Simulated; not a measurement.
# Quasiparticle gap of GaCuSe2 (I-42d)

How far does one-shot GW move the PBE gap of GaCuSe2 (I-42d)?

Program: an electronic-structure code. Level of theory: PBE, then G0W0 on it, plane waves, PAW. Results are calculated unless marked as measured.

**The experiments to reproduce.**

- Gap 1.7 eV: thermal gap from Hall coefficient in intrinsic region, perpendicular to c; temperature-dependent Hall effect; bulk crystal (n-type Bridgman-grown single crystal) (“Growth and anisotropy of transport properties of CuGaSe2 single crystals”, 2018, pmc:6251020).

- Gap 1.72 eV: thermal gap from intrinsic conductivity perpendicular to c, 380-530 K; temperature-dependent electrical conductivity; bulk crystal (n-type Bridgman-grown single crystal) (“Growth and anisotropy of transport properties of CuGaSe2 single crystals”, 2018, pmc:6251020).

Report form: the programs' logs are mostly left out.

In doubt: one-shot GW on d or f shells is unsure (step 3), so the values of those runs are not to be relied on.

### 1. The starting structure

It takes space group I-42d (No. 122, tetragonal). Conventional cell: a = 5.619 Å, b = 5.619 Å, c = 11.026 Å, α = 90.00°, β = 90.00°, γ = 90.00°. Ga has 4 Se at 2.42 Å nearest. Cu has 4 Se at 2.42 Å nearest. Se has 2 Ga at 2.42 Å and 2 Cu at 2.42 Å nearest. Farther neighbours and most contacts between anions are not listed.

Structure file:

```cif
data_structure
_symmetry_space_group_name_H-M 'P 1'
_symmetry_Int_Tables_number 1
_cell_length_a 6.7956
_cell_length_b 6.7956
_cell_length_c 6.7956
_cell_angle_alpha 131.158
_cell_angle_beta 131.158
_cell_angle_gamma 71.562
_cell_volume 174.07
loop_
_atom_site_label
_atom_site_type_symbol
_atom_site_fract_x
_atom_site_fract_y
_atom_site_fract_z
_atom_site_occupancy
Ga1 Ga 0.50000 0.50000 0.00000 1
Ga2 Ga 0.25000 0.75000 0.50000 1
Cu3 Cu 0.00000 0.00000 0.00000 1
Cu4 Cu 0.75000 0.25000 0.50000 1
Se5 Se 0.37500 0.37562 0.50062 1
Se6 Se 0.62438 0.12500 0.99938 1
Se7 Se 0.87500 0.87438 0.49938 1
Se8 Se 0.12562 0.62500 0.00062 1
```

The cell and positions come from the Crystallography Open Database and are kept as given unless a step says otherwise.

### 2. The PBE band structure

Levels along a band path, at the cheap level, show where the edges lie and whether the meshes to come will hold them.

This step: DFT, PBE, plane waves, PAW; PAW set soft_1.

File input.yaml:

```yaml
crystal:
  lattice:
    - [-2.80955, 2.80955, 5.513]
    - [2.80955, -2.80955, 5.513]
    - [2.80955, 2.80955, -5.513]
  atoms:
    - { symbol: Ga, position: [0.5, 0.5, 0.0] }
    - { symbol: Ga, position: [0.25, 0.75, 0.5] }
    - { symbol: Cu, position: [0.0, 0.0, 0.0] }
    - { symbol: Cu, position: [0.75, 0.25, 0.5] }
    - { symbol: Se, position: [0.375, 0.37562, 0.50062] }
    - { symbol: Se, position: [0.62438, 0.125, 0.99938] }
    - { symbol: Se, position: [0.875, 0.87438, 0.49938] }
    - { symbol: Se, position: [0.12562, 0.625, 0.00062] }
kpoints:
  mp_grid: { grid: [6, 6, 6] }
  band_path:
    path:
      - [[0.0, 0.0, 0.0], [0.0, 0.0, 0.5], [0.25, 0.25, 0.25], [0.0, 0.5, 0.0], [0.0, 0.0, 0.0], [0.5, 0.5, -0.5], [0.31492883, 0.68507117, -0.31492883]]
      - [[-0.31492883, 0.31492883, 0.31492883], [0.0, 0.0, 0.0]]
      - [[0.0, 0.0, 0.5], [-0.12985765, 0.12985765, 0.5]]
      - [[0.5, 0.5, -0.12985765], [0.5, 0.5, -0.5]]
    npoints: 10
hamiltonian:
  xc: pbe
  pseudopotentials: { kind: paw, paw: { folder: soft_1 } }
scf:
  occupations: { method: fermi_dirac, width: 0.02 }
  n_extra_bands: 6
output:
  eigenvalues: true
  forces: true
  stress: true
  write_density: true
  write_potential: true
  elf: true
  volumetric_format: npy
```

On the command line:

```bash
$ dft run input.yaml --threads 3 --pin off --max-ram 92160MiB --backend cuda --events-out ev --progress --plain --runs-dir out --devices 1 --max-vram 13GiB
```

Run time: 13 s. Hardware: 1 × NVIDIA H100 80GB HBM3 (shared by 6 runs) with 3 threads of AMD EPYC 7R13 (Zen 3), shared host; peak memory 1.1 GiB.

This step gave:

| Property | Result |
| --- | --- |
| pressure | 2.849 GPa |
| filled bands | 64 |
| gap | 0.2338 eV |
| valence top at | Γ |
| conduction bottom at | Γ |
| least direct gap | 0.2338 eV |

The gap is direct, at Γ.

Electronic bands along the path, in eV, zero at the top of the highest nominally filled band:

| point | band 61 | band 62 | band 63 | band 64 | band 65 | band 66 | band 67 | band 68 |
| --- | --- | --- | --- | --- | --- | --- | --- | --- |
| Γ | -1.53 | -0.13 | -0.13 | 0.00 | 0.23 | 1.91 | 2.27 | 3.99 |
| halfway | -1.29 | -1.24 | -0.63 | -0.28 | 1.70 | 2.23 | 3.21 | 3.59 |
| X | -0.82 | -0.82 | -0.50 | -0.50 | 1.19 | 1.19 | 3.32 | 3.32 |
| halfway | -0.83 | -0.83 | -0.60 | -0.60 | 1.40 | 1.40 | 3.21 | 3.21 |
| P | -0.85 | -0.85 | -0.68 | -0.68 | 1.63 | 1.63 | 3.05 | 3.05 |
| halfway | -1.12 | -1.07 | -0.76 | -0.74 | 1.74 | 2.17 | 3.17 | 3.81 |
| N | -1.34 | -1.22 | -1.10 | -0.55 | 2.20 | 2.59 | 3.23 | 4.14 |
| halfway | -1.43 | -1.06 | -0.61 | -0.24 | 1.60 | 2.56 | 2.84 | 3.34 |
| Γ | -1.53 | -0.13 | -0.13 | 0.00 | 0.23 | 1.91 | 2.27 | 3.99 |
| halfway | -1.46 | -0.89 | -0.52 | -0.52 | 1.64 | 2.01 | 2.44 | 2.84 |
| M | -1.23 | -1.23 | -0.91 | -0.91 | 1.88 | 1.88 | 1.96 | 1.96 |
| halfway | -1.28 | -1.08 | -0.94 | -0.78 | 1.85 | 2.13 | 2.20 | 2.46 |
| S | -1.41 | -1.19 | -0.74 | -0.56 | 1.98 | 2.41 | 2.52 | 3.46 |
| jump to S0 | -1.41 | -1.19 | -0.74 | -0.56 | 1.98 | 2.41 | 2.52 | 3.46 |
| halfway | -1.42 | -1.09 | -0.69 | -0.42 | 1.89 | 2.78 | 3.09 | 3.27 |
| Γ | -1.53 | -0.13 | -0.13 | 0.00 | 0.23 | 1.91 | 2.27 | 3.99 |
| jump to X | -0.82 | -0.82 | -0.50 | -0.50 | 1.19 | 1.19 | 3.32 | 3.32 |
| halfway | -0.83 | -0.83 | -0.56 | -0.56 | 1.27 | 1.27 | 3.49 | 3.49 |
| R | -0.85 | -0.85 | -0.69 | -0.69 | 1.47 | 1.47 | 3.84 | 3.84 |
| jump to G | -0.85 | -0.85 | -0.69 | -0.69 | 1.47 | 1.47 | 3.84 | 3.84 |
| halfway | -1.00 | -1.00 | -0.93 | -0.93 | 2.01 | 2.01 | 2.59 | 2.59 |
| M | -1.23 | -1.23 | -0.91 | -0.91 | 1.88 | 1.88 | 1.96 | 1.96 |

ELF in the ac plane of the conventional cell at fractional y = 0.000, with atoms of Ga and Cu within 0.2 Å of it. It is the smooth field of the valence electrons, not physical close to the nuclei.

Values, 24 rows by 16 columns, each cell a mean:
```
0.40 0.20 0.16 0.17 0.16 0.10 0.04 0.02 0.02 0.03 0.07 0.14 0.17 0.16 0.16 0.30
0.16 0.16 0.19 0.27 0.30 0.23 0.13 0.06 0.05 0.09 0.18 0.28 0.29 0.22 0.17 0.16
0.16 0.19 0.28 0.40 0.44 0.35 0.22 0.14 0.13 0.17 0.29 0.41 0.43 0.34 0.22 0.16
0.10 0.16 0.27 0.38 0.40 0.30 0.20 0.16 0.16 0.17 0.24 0.36 0.40 0.33 0.21 0.12
0.03 0.06 0.13 0.21 0.23 0.18 0.16 0.17 0.19 0.16 0.17 0.21 0.23 0.17 0.09 0.04
0.01 0.02 0.06 0.12 0.16 0.16 0.16 0.42 0.58 0.23 0.16 0.16 0.14 0.08 0.04 0.02
0.02 0.04 0.10 0.17 0.19 0.16 0.16 0.31 0.42 0.20 0.15 0.17 0.19 0.13 0.06 0.02
0.05 0.11 0.24 0.35 0.34 0.23 0.17 0.16 0.16 0.16 0.19 0.30 0.36 0.30 0.16 0.07
0.16 0.23 0.37 0.48 0.49 0.39 0.24 0.17 0.16 0.19 0.31 0.45 0.50 0.43 0.29 0.18
0.24 0.28 0.38 0.45 0.43 0.34 0.21 0.12 0.10 0.16 0.28 0.40 0.45 0.42 0.32 0.25
0.15 0.21 0.28 0.32 0.26 0.17 0.09 0.04 0.03 0.06 0.13 0.22 0.31 0.30 0.25 0.17
0.10 0.09 0.23 0.24 0.17 0.07 0.03 0.01 0.01 0.02 0.05 0.11 0.22 0.24 0.16 0.04
0.06 0.12 0.25 0.29 0.23 0.13 0.06 0.02 0.02 0.04 0.09 0.18 0.28 0.27 0.19 0.07
0.21 0.25 0.34 0.44 0.40 0.29 0.16 0.07 0.05 0.11 0.23 0.35 0.44 0.40 0.29 0.22
0.23 0.30 0.43 0.50 0.50 0.43 0.30 0.18 0.16 0.24 0.38 0.47 0.51 0.47 0.36 0.25
0.12 0.19 0.33 0.44 0.50 0.47 0.35 0.25 0.24 0.29 0.42 0.50 0.48 0.39 0.26 0.14
0.04 0.08 0.17 0.29 0.38 0.33 0.25 0.17 0.15 0.21 0.29 0.37 0.34 0.23 0.12 0.05
0.01 0.03 0.06 0.14 0.24 0.25 0.16 0.04 0.08 0.09 0.23 0.25 0.19 0.09 0.04 0.02
0.02 0.03 0.06 0.13 0.24 0.26 0.19 0.07 0.07 0.12 0.24 0.26 0.19 0.09 0.04 0.02
0.05 0.09 0.18 0.28 0.36 0.35 0.28 0.22 0.21 0.25 0.32 0.37 0.32 0.23 0.13 0.06
0.13 0.19 0.32 0.44 0.49 0.45 0.34 0.25 0.23 0.29 0.40 0.48 0.48 0.39 0.24 0.15
0.16 0.18 0.26 0.41 0.47 0.40 0.25 0.14 0.12 0.19 0.33 0.45 0.45 0.33 0.20 0.16
0.19 0.16 0.17 0.23 0.29 0.24 0.13 0.05 0.04 0.08 0.19 0.28 0.27 0.19 0.16 0.18
0.60 0.23 0.15 0.16 0.15 0.10 0.04 0.02 0.01 0.03 0.07 0.13 0.16 0.15 0.16 0.43
```
Columns run along a (5.6 Å), rows up along c (11.0 Å), edges of the conventional cell, whose origin can differ from the input's. Atoms in or near the plane, at fractional coordinates: Ga at (0.00, 0.50), Ga at (0.50, 0.25), Cu at (0.00, 0.00), Cu at (0.50, 0.75).

Electrostatic potential energy in the ac plane of the conventional cell at fractional y = 0.000, with atoms of Ga and Cu within 0.2 Å of it. With pseudopotentials it is smooth inside the atoms' cores, unlike the true potential.

Ten even steps from '0' (-42 eV) to '9' (22 eV), each cell a mean:
```
0157888888888720
4578888888888764
7888888888888888
8888887777888888
8888875213688888
8888862000478888
8888872001578888
8888876445788888
8888888888888888
6778888888888777
8767888888887767
9967888888887689
9867888888887679
6677888888888766
7778888888888877
8888877767788888
8888776787678888
8888768999678888
8888767998678888
8888876666778888
8888887777788888
7788888888888877
1368888888888752
0047888888888620
```
Columns run along a (5.6 Å; values clipped at the 3rd and 97th percentile), rows up along c (11.0 Å), edges of the conventional cell, whose origin can differ from the input's. Atoms in or near the plane, at fractional coordinates: Ga at (0.00, 0.50), Ga at (0.50, 0.25), Cu at (0.00, 0.00), Cu at (0.50, 0.75).

### 3. G0W0 on the 4×4×4 mesh

G0W0 replaces the xc potential by the self-energy, built once from these orbitals. Only a window of levels is corrected, while the sums run over the empty bands that the input names. This step takes PAW set soft_1 files.

This step: G0W0 on PBE, plane waves, PAW; PAW set soft_1.

input.yaml, the sections that differ from step 2:

```yaml
kpoints:
  mp_grid: { grid: [4, 4, 4] }
scf:
  occupations: { method: fixed }
gw:
  n_empty_bands: 954
  ecut_chi: 180.0
  qp_bands: [v2, c2]
  qp_kpoints: band_edges
  screening: { model: contour_deformation }
# crystal, hamiltonian: as in step 2
# output: removed
```

It took 1.9 min on 1 × NVIDIA H100 80GB HBM3 (shared by 6 runs) with 3 threads; peak memory 4.6 GiB; 3.1 min of CPU time.

Numbers from this step:

```
bands summed                                 : 1018
RPA ε∞ on this mesh (eigenvalues)            : 45.69, 45.69, 136.1
plane waves in the screening matrix          : 977
q-points in the mesh                         : 64
G0W0 gap on the mesh                         : 0.6625 eV
k of the valence top                         : 0, 0, 0
k of the conduction bottom                   : 0, 0, 0
starting gap on the mesh                     : 0.2316 eV
Z at the valence top                         : 0.6652
Z at the conduction bottom                   : 0.7269
least direct G0W0 gap on the computed points : 0.6625 eV
```

The gap on the mesh goes from 0.23 eV to 0.66 eV, a correction of +0.43 eV. Between the two edge states, bare exchange in place of the xc potential would open the gap by 8.64 eV, and correlation takes back 8.21 eV.

Limits: finite bands, cutoff and mesh; mesh may overstate the screening; d shell near the gap, gap tends to lie low; no spin-orbit coupling; coarse k mesh. v1 is the top filled band, c1 the lowest empty one. Levels before and after the correction, in eV, zero at the valence-band top of each column:

```
           conduction bottom  valence top
Kohn-Sham               0.23         0.00
     G0W0               0.66         0.00
```

```
           level  occupation  energy (eV)
Kohn-Sham   Γ v2           2       -0.128
Kohn-Sham   Γ v1           2        0.000
Kohn-Sham   Γ c1           0        0.232
Kohn-Sham   Γ c2           0        1.905
     G0W0   Γ v2           2       -0.132
     G0W0   Γ v1           2        0.000
     G0W0   Γ c1           0        0.663
     G0W0   Γ c2           0        2.180
```

How the two edges are built up, in eV (the quasiparticle level is the starting level plus Σx plus Σc less Vxc):

| run | edge | start | Σx | Σc | Vxc | Z | QP |
| --- | --- | --- | --- | --- | --- | --- | --- |
| G0W0 | valence top | 8.54 | -31.69 | 4.58 | -26.75 | 0.67 | 8.18 |
| G0W0 | conduction bottom | 8.77 | -11.19 | -3.63 | -14.89 | 0.73 | 8.84 |

### 4. Spin-orbit coupling

The many-body steps leave out spin-orbit coupling, so its effect is taken from a two-component run, with twice the bands.

This step: DFT, PBE with spin-orbit coupling, plane waves, PAW; PAW set soft_1.

Edit input.yaml of step 3 so:

```diff
@@ -15,13 +15,26 @@
 kpoints:
-  mp_grid: { grid: [4, 4, 4] }
+  mp_grid: { grid: [6, 6, 6] }
+  band_path:
+    path:
+      - [0.0, 0.0, 0.0]
+      - [0.0, 0.0, 0.5]
+      - [0.25, 0.25, 0.25]
+      - [0.0, 0.5, 0.0]
+      - [0.5, 0.5, -0.5]
+      - [0.31492883, 0.68507117, -0.31492883]
+      - [-0.31492883, 0.31492883, 0.31492883]
+      - [-0.12985765, 0.12985765, 0.5]
+    npoints: 1
 hamiltonian:
   xc: pbe
-  pseudopotentials: { kind: paw, paw: { folder: soft_1 } }
+  pseudopotentials: { kind: paw_fr, paw: { folder: soft_1 } }
 scf:
-  occupations: { method: fixed }
-gw:
-  n_empty_bands: 954
-  ecut_chi: 180.0
-  qp_bands: [v2, c2]
-  qp_kpoints: band_edges
-  screening: { model: contour_deformation }
+  occupations: { method: fermi_dirac, width: 0.02 }
+  n_extra_bands: 12
+magnetization:
+  noncollinear: true
+  spin_orbit: true
+output:
+  eigenvalues: true
+  forces: true
+  stress: true
```

Wall time 13 s (1 × NVIDIA H100 80GB HBM3 (shared by 6 runs) with 3 threads); peak memory 1.2 GiB.

This step gave:

```yaml
pressure: 2.859 GPa
gap: 0.2018 eV
valence_top_at: Γ
conduction_bottom_at: Γ
least_direct_gap: 0.2018 eV
```

The gap stands −0.03 eV against PBE.

With spin-orbit coupling the PBE gap goes from 0.234 eV to 0.202 eV, a change of −0.032 eV, read at the same corners and edge points and on the mesh. Added to the G0W0 gap, 0.663 eV, it gives 0.631 eV.

### 5. Results

| Property | Result |
| --- | --- |
| PBE gap | 0.23 eV, direct |
| G0W0 gap on the mesh | 0.66 eV, from k = Γ to k = Γ |
| with the spin-orbit change | 0.63 eV |
| GW settings | 4×4×4 mesh, 954 empty bands, screening to 180 eV, PAW set soft_1 files |
| known limits | not at the basis limit; mesh may overstate the screening; d shell near the gap, gap tends to lie low; coarse k mesh |

**Reading.** G0W0 changes the gap by +0.43 eV, from 0.23 eV to 0.66 eV on the mesh: the valence edge shifts by −0.36 eV and the conduction edge by +0.07 eV on the run's own scale. Z is 0.67 and 0.73 at the edges. The GW step took 1.9 min, about 8.7 times the 13 s of the PBE step. The run is at finite bands, cutoff and mesh; with a second rung (507 bands and 108 eV gave 0.77 eV, 1018 bands and 180 eV 0.66 eV), a line in one over the bands estimates the limit at 0.55 eV on this mesh. Against experiment, by G0W0@PBE with the spin-orbit change: the gap of 0.63 eV lies −1.07 eV from the measured 1.7 eV (transport, 2018); the gap of 0.63 eV lies −1.09 eV from the measured 1.72 eV (transport, 2018). The step to the limit would move the fundamental gap by −0.11 eV. The calculation has static nuclei and no excitons; a measured gap holds zero-point and thermal motion, which mostly lowers it. The 4×4×4 mesh is coarse for this cell (its supercell is 27 Å along the shortest edge). The RPA ε∞ on it, from the PBE start, is 45.69 and 136.08; such meshes misread the long-range screening, most where the gap is narrow. The RPA ε∞ on this mesh reaches over 25; with a narrow direct gap a coarse mesh can overstate it, and the correction is then too small. A d shell, filled or nearly so, lies near the gap. One-shot GW converges very slowly in bands there, not always from below, and on a semilocal start the gap tends to come out low; starts rich in exact exchange can overshoot instead.

[Paths, hosts, dates, memory and timing lines, banners, echoed tables and standing remarks are left out of the program output.]

[Logs are printed without paths, hosts, clocks, repeated set-up lines and the standing remarks that a program may print on its own settings, such as how far it seeks lower states.]

[Runs of the session that timed out or met a known fault of the program may be left out.]

[Cells called generated may have been cut or substituted from an entry of the Crystallography Open Database or the Materials Project.]

[Hosts, paths, dates, database ids (printed as entryN), source tags and the programs' standing remarks are cut or masked in the printed files.]
